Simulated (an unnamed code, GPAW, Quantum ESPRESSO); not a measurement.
# Bilayer ZnCl2: surface electronic structure, part 3 of 8

Wanted: the bands by layer, the work function or ionisation potential, and valence spectra of bilayer ZnCl2.

unnamed code, Quantum ESPRESSO 7.5 and GPAW 26.7.0; DFT, LDA, plane-wave PAW, default files, scalar-relativistic (the session's first sound run).

So far, gap on the k-mesh (eV): step 2 (the crystal that the slab is cut from) 3.51.

### Step 4. Layer-resolved bands, DOS and potential (continued)

Regions along c: top from 13.3 to 19.3 Å, middle from 9.7 to 13.3 Å.

States with weight above 0.08 nearest the zero at M of the zone, within the window kept, -5.9 to 6.9 eV (levels that the program groups as degenerate share a row):

| E (eV) | weight, total | weight, top | weight, middle |
| --- | --- | --- | --- |
| -5.56 | 2.00 | 0.95 | 0.11 |
| -5.46 | 2.00 | 0.94 | 0.11 |
| -5.18 | 2.00 | 0.94 | 0.13 |
| -5.14 | 2.00 | 0.95 | 0.11 |
| -4.40 | 2.00 | 0.82 | 0.37 |
| -3.05 | 2.00 | 0.60 | 0.79 |
| -2.15 | 2.00 | 0.47 | 1.05 |
| -1.88 | 2.00 | 0.86 | 0.28 |
| -1.87 | 2.00 | 0.57 | 0.85 |
| -1.58 | 2.00 | 0.60 | 0.79 |

States with weight above 0.08 nearest the zero at Γ of the zone, within the window kept, -5.9 to 6.9 eV (levels that the program groups as degenerate share a row):

| E (eV) | weight, total | weight, top | weight, middle |
| --- | --- | --- | --- |
| -1.78 | 1.00 | 0.22 | 0.57 |
| -1.64 | 1.00 | 0.27 | 0.47 |
| -1.43 | 1.00 | 0.28 | 0.44 |
| -1.40 | 1.00 | 0.38 | 0.24 |
| -1.27 | 1.00 | 0.35 | 0.29 |
| -0.60 | 1.00 | 0.30 | 0.40 |
| -0.45 | 1.00 | 0.28 | 0.45 |
| -0.32 | 1.00 | 0.41 | 0.18 |
| -0.12 | 1.00 | 0.35 | 0.30 |
| 0.00 | 1.00 | 0.17 | 0.66 |

States with weight above 0.08 nearest the zero at X of the zone, within the window kept, -5.9 to 6.9 eV (levels that the program groups as degenerate share a row):

| E (eV) | weight, total | weight, top | weight, middle |
| --- | --- | --- | --- |
| -5.31 | 2.00 | 0.89 | 0.22 |
| -5.25 | 2.00 | 0.97 | 0.05 |
| -5.11 | 2.00 | 0.96 | 0.08 |
| -4.91 | 2.00 | 0.59 | 0.82 |
| -3.14 | 2.00 | 0.70 | 0.59 |
| -1.58 | 2.00 | 0.82 | 0.36 |
| -1.04 | 2.00 | 0.65 | 0.69 |
| -0.90 | 2.00 | 0.98 | 0.03 |
| -0.32 | 2.00 | 0.10 | 1.80 |
| 5.40 | 2.00 | 0.79 | 0.43 |

The largest force component on a free atom is 0.076 eV/Å. The relaxation held a dispersion term that this run leaves out, so the two needn't agree; the term doesn't enter the levels.

### Step 5. The same cell in Quantum ESPRESSO

This step: DFT, LDA, plane waves, ultrasoft GBRV pseudopotentials, scalar-relativistic (Quantum ESPRESSO 7.5).

The main run's cell is run in Quantum ESPRESSO, with other potentials, to see which digits hang on the program.

Input file scf.in:

```
&control
  calculation = 'scf'
  prefix = 'pes'
  outdir = './tmp'
  pseudo_dir = './pp'
  tprnfor = .true.
/
&system
  ibrav = 0
  nat = 6
  ntyp = 2
  ecutwfc = 40.0
  ecutrho = 200.0
  occupations = 'smearing'
  nbnd = 43
  smearing = 'fd'
  degauss = 0.00147
/
&electrons
  conv_thr = 3.6e-08
  mixing_beta = 0.3
  electron_maxstep = 120
  mixing_mode = 'local-TF'
/
ATOMIC_SPECIES
Cl 35.4500 cl_lda_v1.4.uspp.F.UPF
Zn 65.3800 zn_lda_v1.uspp.F.UPF
CELL_PARAMETERS angstrom
 3.534807995 0.000000000 0.000000000
 0.000000000 3.504112079 0.000000000
 0.000000000 0.000000000 23.002500000
ATOMIC_POSITIONS crystal
Cl 0.000000000 0.500000000 0.667257107
Zn -0.000000000 0.000000000 0.607311363
Cl 0.500000000 -0.000000000 0.548536230
Cl -0.000000000 0.500000000 0.451463770
Zn 0.500000000 0.500000000 0.392688637
Cl 0.500000000 -0.000000000 0.332742893
K_POINTS automatic
8 8 1 0 0 0
```

Started as:

```console
$ OMP_NUM_THREADS=1 mpirun -n 4 pw.x -nk 4 -in scf.in > scf.out
```

Numbers of over 12 decimals in the logs are rounded to 6 here.

The log of the run:

```text
Program PWSCF v.7.5 starts

     This program is part of the open-source Quantum ESPRESSO suite
     for quantum simulation of materials; please cite
         "P. Giannozzi et al., J. Phys.:Condens. Matter 21 395502 (2009);
         "P. Giannozzi et al., J. Phys.:Condens. Matter 29 465901 (2017);
         "P. Giannozzi et al., J. Chem. Phys. 152 154105 (2020);
          URL
     in publications or presentations arising from this work. More details at

     Parallel version (MPI & OpenMP), running on       4 processor cores
     Number of MPI processes:                 4
     Threads/MPI process:                     1

     MPI processes distributed on     1 nodes
     72526 MiB available memory on the printing compute node when the environment starts

     Current dimensions of program PWSCF are:
     Max number of different atomic species (ntypx) = 10
     Max number of k-points (npk) =  40000
     Max angular momentum in pseudopotentials (lmaxx) =  4
     Message from routine setup:
     using ibrav=0 with symmetry is DISCOURAGED, use correct ibrav instead

     K-points division:     npool     =       4
     Subspace diagonalization in iterative solution of the eigenvalue problem:
     a serial algorithm will be used

     G-vector sticks info
     --------------------
     sticks:   dense  smooth     PW     G-vecs:    dense   smooth      PW
     Sum         703     561    177                91705    65727   11205

     Using Slab Decomposition

     bravais-lattice index     =            0
     lattice parameter (alat)  =       6.6798  a.u.
     unit-cell volume          =    1922.7174 (a.u.)^3
     number of atoms/cell      =            6
     number of atomic types    =            2
     number of electrons       =        68.00
     number of Kohn-Sham states=           43
     kinetic-energy cutoff     =      40.0000  Ry
     charge density cutoff     =     200.0000  Ry
     scf convergence threshold =      3.6E-08
     mixing beta               =       0.3000
     number of iterations used =            8  local-TF  mixing
     Exchange-correlation= SLA  PZ   NOGX NOGC
                           (   1   1   0   0   0   0   0)

     celldm(1)=   6.679819  celldm(2)=   0.000000  celldm(3)=   0.000000
     celldm(4)=   0.000000  celldm(5)=   0.000000  celldm(6)=   0.000000

     crystal axes: (cart. coord. in units of alat)
               a(1) = (   1.000000   0.000000   0.000000 )
               a(2) = (   0.000000   0.991316   0.000000 )
               a(3) = (   0.000000   0.000000   6.507426 )

     reciprocal axes: (cart. coord. in units 2 pi/alat)
               b(1) = (  1.000000  0.000000  0.000000 )
               b(2) = (  0.000000  1.008760  0.000000 )
               b(3) = (  0.000000  0.000000  0.153671 )

     PseudoPot. # 1 for Cl read from file:
     ./pp/cl_lda_v1.4.uspp.F.UPF
     Pseudo is Ultrasoft + core correction, Zval =  7.0
     Generated by new atomic code, or converted to UPF format
     Using radial grid of  909 points,  6 beta functions with:
                l(1) =   0
                l(2) =   0
                l(3) =   1
                l(4) =   1
                l(5) =   2
                l(6) =   2
     Q(r) pseudized with  8 coefficients,  rinner =    1.300   1.300   1.300
                                                       1.300   1.300

     PseudoPot. # 2 for Zn read from file:
     ./pp/zn_lda_v1.uspp.F.UPF
     Pseudo is Ultrasoft, Zval = 20.0
     Generated by new atomic code, or converted to UPF format
     Using radial grid of  943 points,  6 beta functions with:
                l(1) =   0
                l(2) =   0
                l(3) =   1
                l(4) =   1
                l(5) =   2
                l(6) =   2
     Q(r) pseudized with  8 coefficients,  rinner =    1.100   1.100   1.100
                                                       1.100   1.100

     atomic species   valence    mass     pseudopotential
     Cl                7.00    35.45000     Cl( 1.00)
     Zn               20.00    65.38000     Zn( 1.00)

      8 Sym. Ops., with inversion, found ( 4 have fractional translation)

   Cartesian axes

     site n.     atom                  positions (alat units)
         1        Cl     tau(   1) = (   0.0000000   0.4956581   4.3421260  )
         2        Zn     tau(   2) = (   0.0000000   0.0000000   3.9520335  )
         3        Cl     tau(   3) = (   0.5000000   0.0000000   3.5695587  )
         4        Cl     tau(   4) = (   0.0000000   0.4956581   2.9378669  )
         5        Zn     tau(   5) = (   0.5000000   0.4956581   2.5553921  )
         6        Cl     tau(   6) = (   0.5000000   0.0000000   2.1652996  )

     number of k points=    25  Fermi-Dirac smearing, width (Ry)=  0.0015
                       cart. coord. in units 2pi/alat
        k(    1) = (   0.0000000   0.0000000   0.0000000), wk =   0.0312500
        k(    2) = (   0.0000000   0.1260950   0.0000000), wk =   0.0625000
        k(    3) = (   0.0000000   0.2521900   0.0000000), wk =   0.0625000
        k(    4) = (   0.0000000   0.3782850   0.0000000), wk =   0.0625000
        k(    5) = (   0.0000000  -0.5043800   0.0000000), wk =   0.0312500
        k(    6) = (   0.1250000   0.0000000   0.0000000), wk =   0.0625000
        k(    7) = (   0.1250000   0.1260950   0.0000000), wk =   0.1250000
        k(    8) = (   0.1250000   0.2521900   0.0000000), wk =   0.1250000
        k(    9) = (   0.1250000   0.3782850   0.0000000), wk =   0.1250000
        k(   10) = (   0.1250000  -0.5043800   0.0000000), wk =   0.0625000
        k(   11) = (   0.2500000   0.0000000   0.0000000), wk =   0.0625000
        k(   12) = (   0.2500000   0.1260950   0.0000000), wk =   0.1250000
        k(   13) = (   0.2500000   0.2521900   0.0000000), wk =   0.1250000
        k(   14) = (   0.2500000   0.3782850   0.0000000), wk =   0.1250000
        k(   15) = (   0.2500000  -0.5043800   0.0000000), wk =   0.0625000
        k(   16) = (   0.3750000   0.0000000   0.0000000), wk =   0.0625000
        k(   17) = (   0.3750000   0.1260950   0.0000000), wk =   0.1250000
        k(   18) = (   0.3750000   0.2521900   0.0000000), wk =   0.1250000
        k(   19) = (   0.3750000   0.3782850   0.0000000), wk =   0.1250000
        k(   20) = (   0.3750000  -0.5043800   0.0000000), wk =   0.0625000
        k(   21) = (  -0.5000000   0.0000000   0.0000000), wk =   0.0312500
        k(   22) = (  -0.5000000   0.1260950   0.0000000), wk =   0.0625000
        k(   23) = (  -0.5000000   0.2521900   0.0000000), wk =   0.0625000
[...]
-8.2095  -8.0403  -8.0286  -7.9387  -7.5913  -7.5911  -6.1418  -5.7396
    -4.2614  -4.1249  -3.9127  -3.8800  -3.7531  -3.0804  -2.9267  -2.8072
    -2.6011  -2.4829   1.4826   2.2829   3.0173   3.4263   4.6007   4.8166
     5.4861   5.6972   6.1698

          k = 0.0000 0.1261 0.0000 (  8249 PWs)   bands (ev):

  -125.7636-125.7636 -80.4143 -80.4143 -80.4070 -80.4070 -80.4063 -80.4063
   -17.0665 -16.7666 -16.4076 -16.1845  -8.2906  -8.2691  -8.2494  -8.2440
    -8.1475  -7.9810  -7.9675  -7.9334  -7.6131  -7.6130  -6.1862  -5.8247
    -4.5400  -4.3648  -4.1812  -3.8417  -3.7559  -3.3346  -2.9616  -2.7883
    -2.7570  -2.6123   1.8567   2.5958   3.3877   3.8878   4.7508   4.8892
     5.5060   5.8915   6.3749

          k = 0.0000 0.2522 0.0000 (  8245 PWs)   bands (ev):

  -125.7636-125.7636 -80.4143 -80.4143 -80.4070 -80.4070 -80.4065 -80.4065
   -16.8873 -16.6197 -16.3222 -16.1791  -8.2847  -8.2698  -8.2385  -8.2357
    -8.0333  -7.9357  -7.8199  -7.8165  -7.6639  -7.6636  -6.4647  -6.1707
    -5.3214  -5.0020  -4.1681  -3.9709  -3.6742  -3.6695  -3.1377  -3.0329
    -2.7471  -2.6486   2.4367   2.8984   4.4283   4.6102   4.7901   5.1821
     5.6639   6.1121   6.6872

          k = 0.0000 0.3783 0.0000 (  8184 PWs)   bands (ev):

  -125.7636-125.7636 -80.4143 -80.4143 -80.4070 -80.4070 -80.4067 -80.4067
   -16.6545 -16.4647 -16.2453 -16.2068  -8.2539  -8.2465  -8.2297  -8.1860
    -7.9240  -7.8553  -7.7121  -7.7118  -7.6628  -7.6461  -7.0454  -6.8170
    -5.7623  -5.4228  -4.4244  -3.8647  -3.7107  -3.5117  -3.3701  -3.1757
    -2.7195  -2.6993   2.6876   2.9518   4.6897   4.9246   5.4690   5.8292
     6.3715   6.6378   6.9401

          k = 0.0000-0.5044 0.0000 (  8206 PWs)   bands (ev):

  -125.7636-125.7636 -80.4143 -80.4143 -80.4070 -80.4070 -80.4067 -80.4067
[...]
6.8423   6.8423   6.8957

          k = 0.1250 0.0000 0.0000 (  8259 PWs)   bands (ev):

  -125.7636-125.7636 -80.4143 -80.4143 -80.4071 -80.4071 -80.4062 -80.4062
[...]
5.6632   5.9568   6.0344

          k = 0.1250 0.1261 0.0000 (  8253 PWs)   bands (ev):

  -125.7636-125.7636 -80.4143 -80.4143 -80.4071 -80.4071 -80.4063 -80.4063
[...]
5.6685   6.0859   6.2200

          k = 0.1250 0.2522 0.0000 (  8212 PWs)   bands (ev):

  -125.7636-125.7636 -80.4143 -80.4143 -80.4071 -80.4071 -80.4065 -80.4065
[...]
5.8032   6.1049   6.6548

          k = 0.1250 0.3783 0.0000 (  8191 PWs)   bands (ev):

  -125.7636-125.7636 -80.4143 -80.4143 -80.4071 -80.4071 -80.4067 -80.4067
[...]
6.2992   6.5794   6.6928

          k = 0.1250-0.5044 0.0000 (  8208 PWs)   bands (ev):

  -125.7636-125.7636 -80.4143 -80.4143 -80.4071 -80.4071 -80.4067 -80.4067
[...]
6.3442   6.3443   7.3943

          k = 0.2500 0.0000 0.0000 (  8229 PWs)   bands (ev):

  -125.7636-125.7636 -80.4143 -80.4143 -80.4073 -80.4073 -80.4062 -80.4062
[...]
5.4710   6.1833   6.2825

          k = 0.2500 0.1261 0.0000 (  8222 PWs)   bands (ev):

  -125.7636-125.7636 -80.4143 -80.4143 -80.4073 -80.4073 -80.4063 -80.4063
[...]
5.5187   6.1297   6.1587

          k = 0.2500 0.2522 0.0000 (  8203 PWs)   bands (ev):

  -125.7636-125.7636 -80.4143 -80.4143 -80.4073 -80.4073 -80.4065 -80.4065
[...]
6.0093   6.1596   6.5849

          k = 0.2500 0.3783 0.0000 (  8192 PWs)   bands (ev):

  -125.7636-125.7636 -80.4143 -80.4143 -80.4073 -80.4073 -80.4066 -80.4066
[...]
6.6871   6.8389   7.2321

          k = 0.2500-0.5044 0.0000 (  8180 PWs)   bands (ev):

  -125.7636-125.7636 -80.4143 -80.4143 -80.4073 -80.4073 -80.4067 -80.4067
[...]
6.9709   6.9709   7.4282

          k = 0.3750 0.0000 0.0000 (  8208 PWs)   bands (ev):

  -125.7636-125.7636 -80.4143 -80.4143 -80.4075 -80.4075 -80.4062 -80.4062
[...]
6.1194   6.4264   6.8985

          k = 0.3750 0.1261 0.0000 (  8207 PWs)   bands (ev):

  -125.7636-125.7636 -80.4143 -80.4143 -80.4075 -80.4075 -80.4063 -80.4063
[...]
6.0976   6.1360   6.8106

          k = 0.3750 0.2522 0.0000 (  8202 PWs)   bands (ev):

  -125.7636-125.7636 -80.4143 -80.4143 -80.4074 -80.4074 -80.4065 -80.4065
[...]
6.3192   6.3977   7.2923

          k = 0.3750 0.3783 0.0000 (  8219 PWs)   bands (ev):

  -125.7636-125.7636 -80.4143 -80.4143 -80.4074 -80.4074 -80.4066 -80.4066
[...]
6.5403   6.9381   7.4242

          k = 0.3750-0.5044 0.0000 (  8240 PWs)   bands (ev):

  -125.7636-125.7636 -80.4143 -80.4143 -80.4074 -80.4074 -80.4067 -80.4067
[...]
6.7162   6.7162   8.1711

          k =-0.5000 0.0000 0.0000 (  8170 PWs)   bands (ev):

  -125.7636-125.7636 -80.4143 -80.4143 -80.4075 -80.4075 -80.4062 -80.4062
[...]
6.8037   6.9822   6.9826

          k =-0.5000 0.1261 0.0000 (  8212 PWs)   bands (ev):

  -125.7636-125.7636 -80.4143 -80.4143 -80.4075 -80.4075 -80.4063 -80.4063
[...]
6.5008   6.5009   6.7593

          k =-0.5000 0.2522 0.0000 (  8216 PWs)   bands (ev):

  -125.7636-125.7636 -80.4143 -80.4143 -80.4075 -80.4075 -80.4065 -80.4065
[...]
6.3644   6.3644   7.8958

          k =-0.5000 0.3783 0.0000 (  8238 PWs)   bands (ev):

  -125.7636-125.7636 -80.4143 -80.4143 -80.4075 -80.4075 -80.4066 -80.4066
   -16.1595 -16.1595 -16.0757 -16.0757  -8.2391  -8.2391  -8.0148  -8.0148
    -7.9702  -7.9702  -7.6494  -7.6494  -7.6046  -7.6046  -6.8799  -6.8799
    -5.4498  -5.4498  -4.8257  -4.8257  -4.3278  -4.3278  -4.0726  -4.0726
    -3.9150  -3.9150   3.6032   3.6032   3.7177   3.7177   4.4895   4.4895
     6.6352   6.6352   8.1983

          k =-0.5000-0.5044 0.0000 (  8248 PWs)   bands (ev):

  -125.7636-125.7636 -80.4143 -80.4143 -80.4075 -80.4075 -80.4067 -80.4067
   -16.1239 -16.1239 -16.0210 -16.0210  -8.2073  -8.2073  -8.0391  -8.0391
    -7.9325  -7.9325  -7.6604  -7.6604  -7.6199  -7.6199  -6.8766  -6.8766
    -5.5371  -5.5371  -4.6331  -4.6331  -4.3623  -4.3623  -4.3546  -4.3546
    -4.0626  -4.0626   3.3578   3.3578   3.6251   3.6251   4.2672   4.2672
     6.6805   6.6805   8.7406

     the Fermi energy is     0.5091 ev

!    total energy              =   -1056.10519333 Ry
     estimated scf accuracy    <          2.4E-09 Ry
     smearing contrib. (-TS)   =       0.00000000 Ry
     internal energy E=F+TS    =   -1056.10519333 Ry

     The total energy is F=E-TS. E is the sum of the following terms:
     one-electron contribution =   -4431.67371367 Ry
     hartree contribution      =    2217.83627312 Ry
     xc contribution           =    -120.82522284 Ry
     ewald contribution        =    1278.55747006 Ry

     convergence has been achieved in  16 iterations

     negative rho (up, down):  5.909E-02 0.000E+00

     Forces acting on atoms (cartesian axes, Ry/au):

     atom    1 type  1   force =     0.00000000    0.00000000    0.00431114
     atom    2 type  2   force =     0.00000000    0.00000000    0.00261763
     atom    3 type  1   force =     0.00000000    0.00000000   -0.00065357
     atom    4 type  1   force =     0.00000000    0.00000000    0.00065357
     atom    5 type  2   force =     0.00000000    0.00000000   -0.00261763
     atom    6 type  1   force =     0.00000000    0.00000000   -0.00431114

     Total force =     0.007192     Total SCF correction =     0.000055

     XML data file, charge density, pseudopotentials, collected wavefunctions

     Called by init_run:

     Called by electrons:

     Called by c_bands:

     Called by *egterg:

     Called by h_psi:

     General routines

     Parallel routines

=------------------------------------------------------------------------------=
   JOB DONE.
=------------------------------------------------------------------------------=
```

Numbers from this step:

* free energy: -14369.0432 eV
* Fermi energy: 0.5091 eV
* gap on the k-mesh: 3.965 eV

### Step 6. Quantum ESPRESSO: planar potential

pp.x writes the bare plus Hartree potential and average.x takes its planar mean, whose flat part in the vacuum is the vacuum level.

Input file pp.in:

```
&inputpp
  prefix = 'pes'
  outdir = './tmp'
  filplot = 'v.dat'
  plot_num = 11
/
```

Input file average.in:

```
1
v.dat
1.0
400
3
3.779
```

Started as:

```console
$ OMP_NUM_THREADS=1 pp.x -in pp.in > pp.out
$ OMP_NUM_THREADS=1 average.x < average.in > average.out
```

The log of the run:

```text
[banner, memory and clock lines left out]
Program POST-PROC v.7.5 starts

          URL

     ./tmp/pes.save/

     IMPORTANT: XC functional enforced from input :
     Exchange-correlation= PZ
                           (   1   1   0   0   0   0   0)
     Any further DFT definition will be discarded
     Please, verify this is what you really want

     G-vector sticks info

     negative rho (up, down):  5.909E-02 0.000E+00

     Calling punch_plot, plot_num =  11
     Writing data to file  v.dat
     Message from routine chdens:
     namelist plot not found or invalid, exiting
```

This step gave:

| Item | Value |
| --- | --- |
| ionisation potential, upper face | 7.572 eV |
| upper vacuum level less the lowest empty level (Kohn–Sham affinity) | 3.607 eV |
| ionisation potential, lower face | 7.572 eV |

The planar mean, electrostatic potential oscillates, so the rows of the table below give means over windows of 1 Å about each position, cut where the curve ends. Its maxima inside the range that stand out by 2 % of the span (Å: eV): 8.3: -0.384, 9.7: -0.741, 11.5: 5.91, 13.3: -0.741, 14.7: -0.384. Its minima: 7.6: -7.98, 9.0: -3.72, 10.4: -8.15, 12.7: -8.15, 14.0: -3.72, 15.4: -7.98.

From the valence-band maximum. Planar mean, electrostatic potential against z; means over each step:

z (Å), planar mean, electrostatic potential (eV) and a bar from the least value:
```
        0       7.57 ##############################
        1       7.57 ##############################
        2       7.57 ##############################
        3       7.57 ##############################
        4       7.57 ##############################
        5       7.57 ##############################
        6       7.37 #############################
        7       2.16 ################
        8      -4.13 
        9      -2.80 ###
       10      -4.14 
       11       1.35 ##############
       12       1.38 ##############
       13      -4.15 
       14      -2.80 ###
       15      -4.11 
       16       2.13 ################
       17       7.37 #############################
       18       7.57 ##############################
       19       7.57 ##############################
       20       7.57 ##############################
       21       7.57 ##############################
       22       7.57 ##############################
```

[end of part 3 of 8]

[Logs are printed without paths, hosts, clocks, repeated set-up lines and the standing remarks that a program may print on its own settings, such as how far it seeks lower states.]

[Hosts, paths, dates, database ids (printed as entryN), source tags and the programs' standing remarks are cut or masked in the printed files.]

[Maps of the electrostatic potential energy from the unnamed code leave out the sawtooth potential of an applied field or a dipole correction, so their vacuum need not be flat; work functions include it.]
